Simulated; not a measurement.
**Optical response of a layer of CdH2S2 (model structure)**

Wanted: the polarisability per area and the absorbance of a CdH2S2 (model structure) sheet. The structure is a model built here, which may or may not match a known phase.

Calculated with an electronic-structure code; DFT, PBE, plane-wave PAW, default files, scalar-relativistic, independent-particle optical response without local fields.

## Step 1: Starting point

The cell holds 5 atoms: 1 Cd, 2 S and 2 H. Cell: a = 4.246 Å, b = 4.246 Å, c = 33.872 Å, α = 90.0°, β = 90.0°, γ = 120.0°. All O replaced by S in a single layer of CdH2O2. Vacuum lies along c. The height across the vacuum is the one that the program set for its solve, not the one typed.

## Step 2: Relaxation

The structure was built or cut out here, so it is relaxed before any spectrum is computed.

This step: DFT, PBE, plane-wave PAW, default files, scalar-relativistic, relaxation.

Input file input.yaml:

```yaml
crystal:
  lattice:
    - [4.24567366, 0.0, 0.0]
    - [-2.12283683, 3.67686125, 0.0]
    - [0.0, 0.0, 20.16976015]
  atoms:
    - { symbol: Cd, position: [0.33333333, 0.66666667, 0.5] }
    - { symbol: S, position: [0.0, 0.0, 0.56689574] }
    - { symbol: S, position: [0.66666667, 0.33333333, 0.43310426] }
    - { symbol: H, position: [0.0, 0.0, 0.62483508] }
    - { symbol: H, position: [0.66666667, 0.33333333, 0.37516492] }
  periodic: [true, true, false]
kpoints:
  mp_grid: { grid: [7, 7, 1] }
scf:
  occupations: { method: fermi_dirac, width: 0.05 }
hamiltonian:
  xc: pbe
  pseudopotentials: { kind: paw }
output:
  forces: true
  stress: true
relax:
  f_tol: 0.02
  max_steps: 50
  cell: {}
```

Command:

```bash
dft run input.yaml --threads 4 --pin off --max-ram 8192MiB --backend cpu --events-out ev --progress --plain --runs-dir out
```

Numbers of over 12 decimals in the logs are rounded to 6 here.

The log of the run:

```text
Warning: crystal.periodic: the lattice vector that does not repeat stood 0.000° off the slab's normal, 20.170 Å along it as the deck builds it. The run solves the slab on a vector along the normal, 33.872 Å long, with every atom where it was (on the deck's vector they left 15.13 Å outside them, and the widest stretch free of ions among them is 1.35 Å). A fractional position that the run reports is one of the run's ce [...]
crystal.periodic: the lattice vector that does not repeat stood 0.000° off the slab's normal, 20.170 Å along it as the deck builds it. The run solves the slab on a vector along the normal, 33.872 Å long, with every atom where it was (on the deck's vector they left 15.13 Å outside them, and the widest stretch free of ions among them is 1.35 Å). A fractional position that the run reports is one of the run's cell, which [...]
Engine: dft, x86_64-unknown-linux-gnu
Pseudopotentials: kind: paw
Pseudopotential: Cd, paw, valence charge 20, recommended cutoff 420 eV (normal), Cd.paw
Pseudopotential: S, paw, valence charge 6, recommended cutoff 420 eV (normal), S.paw
Pseudopotential: H, paw, valence charge 1, recommended cutoff 420 eV (normal), H.paw
Functional definition: PBE
  parameter kappa = 0.804
  parameter beta = 0.066725
  exchange = pbe_x(kappa = kappa, mu = beta*pi^2/3)
  correlation = pbe_c(beta = beta)
Crystal: 5 atoms, lattice volume = 528.761 Å³
Basis set: ecut = 420 eV, 10247 PW (Γ), exchange–correlation on 60×60×480 points (8 copies of the dense FFT grid, shifted against one another)
Bands: 22, of which v1, the nominal top of the filled ones, is band 17 counted from 1 (16 counted from 0)
Symmetry: 12 space group operations
Space group: P-3m1 (ITA 164), of the structure as read, at distance tolerance 8.1e-5 Å
k-points: 8 of 49
Non-local potential: Cd, projectors of the file, l = 0: 3, l = 1: 2, l = 2: 2, l = 3: 1
Non-local potential: S, projectors of the file, l = 0: 2, l = 1: 2, l = 2: 2
Non-local potential: H, projectors of the file, l = 0: 2, l = 1: 1
PAW form: soft (Blöchl's): semilocal exchange-correlation on the pseudo side does not see the compensation charge
PAW one-centre angular grid: Cd, 590 points (default); XC on 64 Gauss nodes
PAW one-centre angular grid: S, 110 points (default); XC on 64 Gauss nodes
PAW one-centre angular grid: H, 110 points (default); XC on 64 Gauss nodes
Initial density: superposition of atomic densities (neutral atoms: chi_scale 0, normalization atom), corrected by the library's trained network
Initial wavefunctions: pseudopotential atomic-orbital guess
Functional: x = pbe(κ = 0.804, μ = 0.219515), c = pbe(β = 0.066725)
SCF iter   1: F=—  HF=-10090.388402 eV  |F-HF|=—  |Δ(HF+E_count)|=         —  Δρ=8.26e-4  dr2=2.17e-2  ethr=1.77e-3  ⟨swp⟩=13.0  Hψ=1399  notcnv=0
preconditioner: auto → Resta (q_TF=auto, 1.727 Å⁻¹)  ε∞=1.5  [insulator: Δε(μ)=2.485 eV  Ē_g=11.238 eV  σ=0.050 eV  W_gap=1.00  n_scr=36 (ndim 8)  ℏωp=8.2 eV  f_vac=0.804  D(μ)=0.00/eV (n_scr^D=0)  ε∞_Penn≈1.5  vacuum switching on, ρ_ref=9.2e-3 e/Å³]
SCF iter   2: F=—  HF=-10090.387362 eV  |F-HF|=—  |Δ(HF+E_count)|=   1.04e-3  Δρ=5.07e-4  dr2=5.26e-3  ethr=6.38e-5  ⟨swp⟩=2.5  Hψ=369  notcnv=0  defer=7
SCF iter   3: F=—  HF=-10090.388789 eV  |F-HF|=—  |Δ(HF+E_count)|=   1.43e-3  Δρ=2.64e-4  dr2=6.83e-4  ethr=1.55e-5  ⟨swp⟩=2.1  Hψ=275  notcnv=0  defer=7
SCF iter   4: F=—  HF=-10090.388774 eV  |F-HF|=—  |Δ(HF+E_count)|=   1.48e-5  Δρ=7.43e-5  dr2=2.23e-5  ethr=2.01e-6  ⟨swp⟩=2.9  Hψ=330  notcnv=0  defer=7
SCF iter   5: F=—  HF=-10090.388610 eV  |F-HF|=—  |Δ(HF+E_count)|=   1.63e-4  Δρ=2.34e-5  dr2=3.49e-6  ethr=6.54e-8  ⟨swp⟩=3.5  Hψ=387  notcnv=0  defer=7
SCF iter   6: F=—  HF=-10090.388611 eV  |F-HF|=—  |Δ(HF+E_count)|=   4.37e-7  Δρ=8.37e-6  dr2=5.92e-7  ethr=1.03e-8  ⟨swp⟩=2.8  Hψ=323  notcnv=0  defer=7
SCF iter   7: F=-10090.388611 eV  HF=-10090.388611 eV  |F-HF|=2.90e-8  |Δ(HF+E_count)|=   1.58e-7  Δρ=1.78e-6  dr2=1.59e-8  ethr=2.94e-10  ⟨swp⟩=4.4  Hψ=825  notcnv=0
SCF 1 converged in 7 iterations: F = -10090.388611 eV  dr2 = 1.59e-8
  greatest PAW one-centre occupation: 1.000 electrons in one spin orbital (limit 2), on the Cd atom at site 0 (counted from 0), in its partial waves of l = 0
relax step   1: F+E_penalty+E_count = -10090.38861066 eV  Δ(F+E_penalty+E_count) = +0.000e0 eV  max|allowed force component| = 7.974e0 eV/Å  Δτ_max = 0.0000 Å  P = -1.207 N/m  Ω = 528.761 Å³  fix = [c, alpha, beta]  reactions: c -0.000 N/m  (7 SCF iters, dr2 threshold 1.00e-7 eV, accepted)
Crystal: 5 atoms, lattice volume = 525.108 Å³
Basis set: ecut = 420 eV, 10199 PW (Γ), exchange–correlation on 60×60×480 points (8 copies of the dense FFT grid, shifted against one another)
Initial density: handed on by an earlier stage of this run
Initial wavefunctions: those handed on with the density
iter 1 solved again at ethr=1.20e-3 eV; its pass at ethr=3.10e-3 eV (dr2=4.08e-1 eV) is discarded
SCF iter   1: F=—  HF=-10091.404828 eV  |F-HF|=—  |Δ(HF+E_count)|=         —  Δρ=1.02e-2  dr2=4.15e-1  ethr=1.20e-3  ⟨swp⟩=1.5  Hψ=1196  notcnv=0
preconditioner: auto → Resta (q_TF=auto, 1.729 Å⁻¹)  ε∞=1.5  [insulator: Δε(μ)=2.450 eV  Ē_g=11.253 eV  σ=0.050 eV  W_gap=1.00  n_scr=36 (ndim 8)  ℏωp=8.3 eV  f_vac=0.816  D(μ)=0.00/eV (n_scr^D=0)  ε∞_Penn≈1.5  vacuum switching on, ρ_ref=9.2e-3 e/Å³]
SCF iter   2: F=—  HF=-10091.323196 eV  |F-HF|=—  |Δ(HF+E_count)|=   8.16e-2  Δρ=3.67e-3  dr2=3.80e-2  ethr=1.20e-3  ⟨swp⟩=3.4  Hψ=349  notcnv=0  defer=1
SCF iter   3: F=—  HF=-10091.319366 eV  |F-HF|=—  |Δ(HF+E_count)|=   3.83e-3  Δρ=2.01e-3  dr2=8.22e-3  ethr=1.12e-4  ⟨swp⟩=2.6  Hψ=349  notcnv=0  defer=4
SCF iter   4: F=—  HF=-10091.319749 eV  |F-HF|=—  |Δ(HF+E_count)|=   3.83e-4  Δρ=1.38e-4  dr2=1.02e-4  ethr=2.42e-5  ⟨swp⟩=2.0  Hψ=266  notcnv=0  defer=4
SCF iter   5: F=—  HF=-10091.319537 eV  |F-HF|=—  |Δ(HF+E_count)|=   2.12e-4  Δρ=4.36e-5  dr2=9.93e-6  ethr=3.00e-7  ⟨swp⟩=2.9  Hψ=307  notcnv=0  defer=7
SCF iter   6: F=—  HF=-10091.319537 eV  |F-HF|=—  |Δ(HF+E_count)|=   1.88e-8  Δρ=1.01e-5  dr2=5.28e-7  ethr=2.92e-8  ⟨swp⟩=2.4  Hψ=316  notcnv=0  defer=7
SCF iter   7: F=-10091.319537 eV  HF=-10091.319537 eV  |F-HF|=1.66e-8  |Δ(HF+E_count)|=   7.64e-8  Δρ=2.17e-6  dr2=3.01e-8  ethr=1.47e-9  ⟨swp⟩=5.8  Hψ=712  notcnv=0
SCF 2 converged in 7 iterations: F = -10091.319537 eV  dr2 = 3.01e-8
relax step   2: F+E_penalty+E_count = -10091.31953690 eV  Δ(F+E_penalty+E_count) = -9.309e-1 eV  max|allowed force component| = 2.839e0 eV/Å  Δτ_max = 0.1947 Å  P = +0.827 N/m  Ω = 525.108 Å³  energy of the carried Pulay correction = +3.485e-4 eV  fix = [c, alpha, beta]  reactions: c +0.000 N/m  (7 SCF iters, dr2 threshold 5.00e-7 eV, accepted)
Crystal: 5 atoms, lattice volume = 514.048 Å³
Basis set: ecut = 420 eV, 9911 PW (Γ), exchange–correlation on 60×60×480 points (8 copies of the dense FFT grid, shifted against one another)
iter 1 solved again at ethr=8.16e-4 eV; its pass at ethr=3.10e-3 eV (dr2=2.77e-1 eV) is discarded
SCF iter   1: F=—  HF=-10091.650286 eV  |F-HF|=—  |Δ(HF+E_count)|=         —  Δρ=1.01e-2  dr2=2.95e-1  ethr=8.16e-4  ⟨swp⟩=1.4  Hψ=1157  notcnv=0
eigensolver tolerance schedule calibrated: the retry pair's looser diagonalisation under-reported the residual by θ = 0.06 (0.10/decade); ethr = c·dr2/N_el runs at the constant in force after the calibration composes with the one it found (an armed cap, an earlier calibration), c = 9.3e-2
preconditioner: auto → Resta (q_TF=auto, 1.735 Å⁻¹)  ε∞=1.6  [insulator: Δε(μ)=2.300 eV  Ē_g=10.771 eV  σ=0.050 eV  W_gap=1.00  n_scr=24 (ndim 8)  ℏωp=8.4 eV  f_vac=0.795  D(μ)=0.00/eV (n_scr^D=0)  ε∞_Penn≈1.6  vacuum switching on, ρ_ref=8.4e-3 e/Å³]
SCF iter   2: F=—  HF=-10091.595840 eV  |F-HF|=—  |Δ(HF+E_count)|=   5.44e-2  Δρ=3.92e-3  dr2=3.65e-2  ethr=8.09e-4  ⟨swp⟩=3.1  Hψ=301  notcnv=0
SCF iter   3: F=—  HF=-10091.591315 eV  |F-HF|=—  |Δ(HF+E_count)|=   4.53e-3  Δρ=1.44e-3  dr2=6.54e-3  ethr=1.00e-4  ⟨swp⟩=2.4  Hψ=331  notcnv=0  defer=1
SCF iter   4: F=—  HF=-10091.590717 eV  |F-HF|=—  |Δ(HF+E_count)|=   5.98e-4  Δρ=1.75e-4  dr2=1.94e-4  ethr=1.79e-5  ⟨swp⟩=2.6  Hψ=280  notcnv=0  defer=1
SCF iter   5: F=—  HF=-10091.590499 eV  |F-HF|=—  |Δ(HF+E_count)|=   2.18e-4  Δρ=6.27e-5  dr2=2.45e-5  ethr=5.33e-7  ⟨swp⟩=2.4  Hψ=277  notcnv=0  defer=1
SCF iter   6: F=—  HF=-10091.590498 eV  |F-HF|=—  |Δ(HF+E_count)|=   1.06e-6  Δρ=2.49e-5  dr2=2.38e-6  ethr=6.73e-8  ⟨swp⟩=3.5  Hψ=380  notcnv=0  defer=1
SCF iter   7: F=-10091.590497 eV  HF=-10091.590497 eV  |F-HF|=8.54e-8  |Δ(HF+E_count)|=   4.37e-7  Δρ=4.73e-6  dr2=7.96e-8  ethr=1.37e-9  ⟨swp⟩=5.6  Hψ=693  notcnv=0
SCF 3 converged in 7 iterations: F = -10091.590497 eV  dr2 = 7.96e-8
relax step   3: F+E_penalty+E_count = -10091.59049735 eV  Δ(F+E_penalty+E_count) = -2.710e-1 eV  max|allowed force component| = 8.627e-1 eV/Å  Δτ_max = 0.1941 Å  P = +0.080 N/m  Ω = 514.048 Å³  energy of the carried Pulay correction = +1.419e-3 eV  fix = [c, alpha, beta]  reactions: c +0.000 N/m  (7 SCF iters, dr2 threshold 5.00e-7 eV, accepted)
[...]
relax step   4: F+E_penalty+E_count = -10091.61286343 eV  Δ(F+E_penalty+E_count) = -2.237e-2 eV  max|allowed force component| = 2.097e-1 eV/Å  Δτ_max = 0.0219 Å  P = +0.200 N/m  Ω = 515.653 Å³  energy of the carried Pulay correction = +1.262e-3 eV  fix = [c, alpha, beta]  reactions: c +0.000 N/m  (6 SCF iters, dr2 threshold 5.00e-7 eV, accepted)
[...]
relax step   5: F+E_penalty+E_count = -10091.61503812 eV  Δ(F+E_penalty+E_count) = -2.175e-3 eV  max|allowed force component| = 1.749e-2 eV/Å  Δτ_max = 0.0092 Å  P = +0.119 N/m  Ω = 518.631 Å³  energy of the carried Pulay correction = +9.726e-4 eV  fix = [c, alpha, beta]  reactions: c +0.000 N/m  (5 SCF iters, dr2 threshold 5.00e-7 eV, accepted)
[...]
relax step   6: F+E_penalty+E_count = -10091.61510123 eV  Δ(F+E_penalty+E_count) = -6.311e-5 eV  max|allowed force component| = 5.282e-3 eV/Å  Δτ_max = 0.0024 Å  P = +0.033 N/m  Ω = 520.435 Å³  energy of the carried Pulay correction = +7.980e-4 eV  fix = [c, alpha, beta]  reactions: c +0.000 N/m  (5 SCF iters, dr2 threshold 1.56e-8 eV, accepted)
Initial wavefunctions: pseudopotential atomic-orbital guess (no wavefunctions were taken with the density)
iter 1 solved again at ethr=1.52e-6 eV; its pass at ethr=3.10e-3 eV (dr2=5.15e-4 eV) is discarded
SCF iter   1: F=—  HF=-10091.614706 eV  |F-HF|=—  |Δ(HF+E_count)|=         —  Δρ=1.61e-5  dr2=1.95e-7  ethr=1.52e-6  ⟨swp⟩=4.1  Hψ=1810  notcnv=0
eigensolver tolerance schedule: the retry pair's looser diagonalisation over-reported the residual by 2636.85 of it (diagonalisation noise at an unbounded share of the residual, at the tolerance the schedule requests for it); recorded, not acted on — ethr = c·dr2/N_el stays at c = 1.0e-1
preconditioner: auto → Resta (q_TF=auto, 1.731 Å⁻¹)  ε∞=1.6  [insulator: Δε(μ)=2.294 eV  Ē_g=10.812 eV  σ=0.050 eV  W_gap=1.00  n_scr=24 (ndim 8)  ℏωp=8.3 eV  f_vac=0.801  D(μ)=0.00/eV (n_scr^D=0)  ε∞_Penn≈1.6  vacuum switching on, ρ_ref=8.5e-3 e/Å³]
SCF iter   2: F=—  HF=-10091.614492 eV  |F-HF|=—  |Δ(HF+E_count)|=   2.14e-4  Δρ=7.73e-6  dr2=5.30e-8  ethr=5.75e-10  ⟨swp⟩=4.2  Hψ=487  notcnv=0
SCF iter   3: F=—  HF=-10091.614492 eV  |F-HF|=—  |Δ(HF+E_count)|=   1.12e-7  Δρ=2.40e-6  dr2=7.41e-9  ethr=1.56e-10  ⟨swp⟩=2.0  Hψ=275  notcnv=0
SCF iter   4: F=—  HF=-10091.614492 eV  |F-HF|=—  |Δ(HF+E_count)|=   1.07e-8  Δρ=4.26e-7  dr2=4.85e-10  ethr=2.18e-11  ⟨swp⟩=3.8  Hψ=403  notcnv=0
SCF iter   5: F=—  HF=-10091.614492 eV  |F-HF|=—  |Δ(HF+E_count)|=  2.89e-10  Δρ=1.32e-7  dr2=4.54e-11  ethr=1.43e-12  ⟨swp⟩=2.8  Hψ=318  notcnv=0
SCF iter   6: F=-10091.614492 eV  HF=-10091.614492 eV  |F-HF|=2.91e-11  |Δ(HF+E_count)|=  4.18e-11  Δρ=3.18e-8  dr2=8.47e-12  ethr=1.00e-12  ⟨swp⟩=8.1  Hψ=943  notcnv=0
SCF 7 converged in 6 iterations: F = -10091.614492 eV  dr2 = 8.47e-12
relax step   7: F+E_penalty+E_count = -10091.61449238 eV  Δ(F+E_penalty+E_count) = +6.088e-4 eV  max|allowed force component| = 5.603e-3 eV/Å  Δτ_max = 0.0000 Å  P = +0.020 N/m  Ω = 520.435 Å³  fix = [c, alpha, beta]  reactions: c +0.000 N/m  stress off target by 1.99e-2 N/m on what of the cell is left free  SCF on the basis re-selected at this cell (its energy is not comparable with the rows above)  (6 SCF iters)
basis re-selected at this cell: Δ(F+E_penalty+E_count) = +6.088e-4 eV, ΔP = -0.013 N/m vs the last step (what re-selecting the basis moved, of the pressure what is left beyond the Pulay correction that the steps carried, after the strain that the cell walked since its last selection, with what the two solves' SCF thresholds leave and, on support functions, any second-order correction that the steps lacked; it is no m [...]
SCF converged after 6 iterations
Free energy (F): -10091.614492 eV
Harris-Foulkes:  -10091.614492 eV  (|F-HF|=2.91e-11)
Internal energy: -10091.614492 eV  (E = F + TS)
E sigma→0 (E₀):  -10091.614492 eV
Fermi energy:    -3.622800 eV
--- Per-component energies (eV) ---
  E_band       = -890.827519
  E_kinetic    = 743.494217
  E_local      = -53498.922413  (includes V_loc(G=0)·N_el)
  E_nonlocal   = 94.895257
  E_hartree    = 26370.080279
  E_xc         = -387.137935
  E_vxc        = -417.175501  (∫ρ·V_xc dr)
  E_paw        = -5286.205066  (= ΣΔE_a)
  E_vpaw       = -553.276948  (= ΣTr[D̂ρ^β])
  E_aug_tail   = -0.002381  (compensation charges beyond the density's cutoff)
  E_ewald      = 21872.183550
  E_smearing   = -0.000000  (= −TS)
  E_closure    = -0.000000  (closes the sum)
  Σ components = -10091.614492   (vs F -10091.614492, Δ=0.00e0)
--- Forces (eV/Å), atoms counted from 1 ---
  atom   1  Cd     0.00000000     0.00000000     0.00000000
  atom   2  S     -0.00000000    -0.00000000    -0.00334904
  atom   3  S      0.00000000     0.00000000     0.00334904
  atom   4  H     -0.00000000    -0.00000000     0.00560326
  atom   5  H      0.00000000     0.00000000    -0.00560326
  max |Σ_I F_I| component: 9.25e-18 eV/Å
--- 2D stress c σ (N/m, compression-positive) ---
        0.019931       0.000000      -0.000000
       -0.000000       0.019931       0.000000
       -0.000000       0.000000       0.000000
  P = ½ c Tr σ = 0.0199 N/m
--- Relaxed structure (6 steps of the walk, 6 accepted, 1 SCFs on fresh bases) ---
  F+E_penalty+E_count = -10091.61449238 eV   max|allowed force component| = 5.603e-3 eV/Å   (the final SCF, on the basis selected at the relaxed cell)
  cell:  # Å, volume = 520.4354 Å³
    - [4.212117, 0, 0]
    - [-2.106058, 3.647800, 0]
    - [0, 0, 33.871574]
  atoms:
    - { symbol: Cd, position: [0.333333, 0.666667, 0.297739] }
    - { symbol: S, position: [4.331787676375581e-18, -1.3910959459235536e-17, 0.334763] }
    - { symbol: S, position: [0.666667, 0.333333, 0.260715] }
    - { symbol: H, position: [5.260920778562501e-18, -1.2052693254861705e-17, 0.374715] }
    - { symbol: H, position: [0.666667, 0.333333, 0.220763] }
```

Run time: 16 s. Hardware: 4 threads of Intel Xeon Platinum 8488C (Sapphire Rapids), shared host; peak memory 0.92 GiB; 36 s of CPU time.

With the open boundary the program solves in a cell lengthened to 33.9 Å along the normal; volumes below are of that cell.

Relaxation path:

```
step  energy less that of the first step (eV)  largest force component (eV/Å)  volume (Å³)
   1                                   0.0000                          7.9742       528.76
   2                                  -0.9309                          2.8391       525.11
   3                                  -1.2019                          0.8627       514.05
   4                                  -1.2243                          0.2097       515.65
   5                                  -1.2264                          0.0175       518.63
   6                                  -1.2265                          0.0053       520.44
  7*                                  -1.2259                          0.0056       520.44
```

Relaxation steps marked * repeat the geometry before them on a plane-wave basis chosen anew for their cell, so energy and pressure can jump there.

The run keeps the 12 symmetry operations that it works with, so distortions that break them were not tested.

```
cell as run  before  after  change
      a (Å)   4.246  4.212  -0.8 %
      b (Å)   4.246  4.212  -0.8 %
```

The atoms that moved most (Å, along periodic axes as changes of fractional coordinates times the final cell, across vacuum about the mean position):

```
atom     dx     dy      dz  length
  S2  0.000  0.000  -0.095   0.095
  S3  0.000  0.000   0.095   0.095
  H5  0.000  0.000  -0.089   0.089
  H4  0.000  0.000   0.089   0.089
```

The relaxed structure:

```xyz
5
Lattice="4.2121 0.0000 0.0000 -2.1061 3.6478 0.0000 0.0000 0.0000 33.8716" Properties=species:S:1:pos:R:3
Cd    0.0000    2.4319   10.0849
S     0.0000    0.0000   11.3389
S     2.1061    1.2159    8.8308
H     0.0000    0.0000   12.6922
H     2.1061    1.2159    7.4776
```

The relaxation ends with a largest force component of 0.0056 eV/Å.

[end of part 1 of 2]

[Logs are printed without paths, hosts, clocks, repeated set-up lines and the standing remarks that a program may print on its own settings, such as how far it seeks lower states.]

[Hosts, paths, dates, database ids (printed as entryN), source tags and the programs' standing remarks are cut or masked in the printed files.]
